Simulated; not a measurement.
# Cost against accuracy in the optics of SnPbS2 (model structure)

Aim: to see which settings the spectrum of SnPbS2 (model structure) depends on, and what each costs. The cell was made here by substitution or stacking, whether or not such a phase is known. The cell given below was relaxed beforehand with the program.

Program: an electronic-structure code. Level of theory: DFT, PBE, plane-wave PAW, default files, scalar-relativistic, independent-particle optical response without local fields. Results are calculated unless marked as measured.

This is a report of a sequence of runs, with most program output left out.

## 1. The structure

The cell holds 4 atoms: 1 Pb, 1 Sn and 2 S. Cell: a = 4.282 Å, b = 4.171 Å, c = 29.726 Å, α = 90.0°, β = 90.0°, γ = 90.0°. The Sn of the upper face replaced by Pb in a single layer of SnS. Vacuum lies along c.

## 2. Spectrum

The spectrum is a sum over vertical transitions between filled and empty bands at the fixed density, so many empty bands are needed.

input.yaml reads:

```yaml
crystal:
  lattice:
    - [4.2815169519, 0.0, 0.0]
    - [0.0, 4.1709550374, 0.0]
    - [0.0, 0.0, 29.726413722]
  atoms:
    - { symbol: Pb, position: [0.0349715254, 0.0, 0.3664538512] }
    - { symbol: Sn, position: [0.5097715866, 0.5, 0.2713164415] }
    - { symbol: S, position: [0.0850927567, 0.0, 0.2769058243] }
    - { symbol: S, position: [0.5683641312, 0.5, 0.3586318693] }
  periodic: [true, true, false]
kpoints:
  mp_grid: { grid: [6, 7, 1] }
scf:
  occupations: { method: fixed }
hamiltonian:
  xc: pbe
  pseudopotentials: { kind: paw }
output:
  optics:
    e_range: [0, 15]
    de: 0.05
    sigma: 0.15
    nscf_kmesh: { grid: [11, 11, 1] }
    bands: { spectra_wanted_up_to: 15 }
```

Started as:

```bash
$ dft run input.yaml --threads 4 --pin off --max-ram 8192MiB --backend cpu --events-out ev --progress --plain --runs-dir out
```

Wall time 3.6 min (4 threads of Intel Xeon Platinum 8488C (Sapphire Rapids), shared host); peak memory 3 GiB; 11 min of CPU time.

This step gave:

* static polarisability along x: 6.445 Å
* onset (0.5 % absorbance, or the direct gap if higher): 1.595 eV
* strongest absorbance peak: 3.185 eV
* peak absorbance: 22.50 %
* least direct gap on the mesh: 1.595 eV
* bands summed: 121
* spectra valid up to: 21.67 eV
* program's estimate of the k-sum error in Im epsilon: 0.04 %
* electrons in the f-sum: 25.38

The absorbance of the free sheet has structure finer than the step of the table below, so its rows give means over 0.5 eV, whole bins alone (the curve runs from 0 to 15 eV). Peaks (eV: height): E ∥ x 3.20: 22.5, 6.95: 8.61, 8.50: 9.01; E ∥ y 2.35: 15.7, 3.15: 21.1, 6.65: 9.23, 8.65: 8.49.

Table of absorbance of the free sheet by photon energy; means over each step:

```csv
photon energy (eV),E ∥ x (%),E ∥ y (%)
0.5,0,0
1.0,0.00229,1.9e-4
1.5,1.98,1.28
2.0,5.67,6.64
2.5,12.6,13.9
3.0,19.0,18.7
3.5,18.6,18.4
4.0,12.1,12.6
4.5,10.7,10.6
5.0,8.17,8.17
5.5,6.69,7.09
6.0,5.43,6.06
6.5,7.40,8.47
7.0,7.55,7.79
7.5,6.24,5.98
8.0,6.61,6.35
8.5,8.69,7.93
9.0,7.46,7.22
9.5,6.52,6.85
10.0,6.09,5.54
10.5,5.34,4.67
11.0,5.50,5.10
11.5,4.78,4.22
12.0,4.30,4.23
12.5,3.41,3.54
13.0,2.53,2.51
13.5,2.63,2.43
14.0,2.22,2.15
14.5,1.94,1.93
```

## 3. One more variant

In this try the input is made faulty on purpose, to show what that does.

input.yaml, as its differences from that of step 2:

```diff
@@ -15,2 +15,3 @@
   occupations: { method: fixed }
+  max_iter: 60
 hamiltonian:
@@ -18,2 +19,3 @@
   pseudopotentials: { kind: paw }
+  hubbard: { sites: [{ species: Pb, l: p, u_eff: 20.0 }] }
 output:
```

The job ended after 5.2 min (4 threads; peak memory 2.8 GiB).

The run was cut off at the time limit after its SCF cycle had converged; no result of it is taken.

The fault put into the input: an enormous or negative U (hamiltonian.hubbard).

The base run's input doesn't have this fault.

## 4. Second-order susceptibility

Perturbation theory gives the static χ(2) as a third derivative of the energy, with local fields and without empty bands; it vanishes with a centre of inversion.

This step: DFT, PBE, plane-wave PAW, default files, scalar-relativistic, static second-order response by perturbation theory.

input.yaml, the sections that differ from step 3:

```yaml
scf:
  occupations: { method: fixed }
hamiltonian:
  xc: pbe
  pseudopotentials: { kind: paw }
dielectric:
  raman: true
# crystal, kpoints: as in step 3
# output: removed
```

Elapsed: 25 min, on 4 threads; peak memory 2.9 GiB.

The run was cut off at the time limit after its SCF cycle had converged; no result of it is taken.

## 5. Outcome

```json
{
  "static polarisability along x": "6.45 Å",
  "onset (0.5 % absorbance, or the direct gap if higher)": "1.60 eV",
  "strongest absorbance peak": "3.18 eV",
  "peak absorbance": "22.5 %"
}
```

Lines 0.15 eV wide carry a tail of absorption under the direct gap, past the threshold already at 1.39 eV. Excitons and phonon-assisted transitions are missing, and so are local fields; PBE gaps are as a rule too small, which pulls the onset down and the polarisability up, while the missing spin-orbit coupling works the other way with such heavy atoms. In the base run ε includes the program's bounded estimate of what the bands above those summed add. Spin-orbit coupling is left out although heavy atoms are present. In the base run the cell is 29.7 Å high, and the in-plane polarisability is (ε − 1) times that height over 4π; a run in another cell uses its own height. Besides steps told in other documents, this task had 2 steps that ran out of time; those not told in a step above aren't shown.

[Logs are printed without paths, hosts, clocks, repeated set-up lines and the standing remarks that a program may print on its own settings, such as how far it seeks lower states.]

[Hosts, paths, dates, database ids (printed as entryN), source tags and the programs' standing remarks are cut or masked in the printed files.]
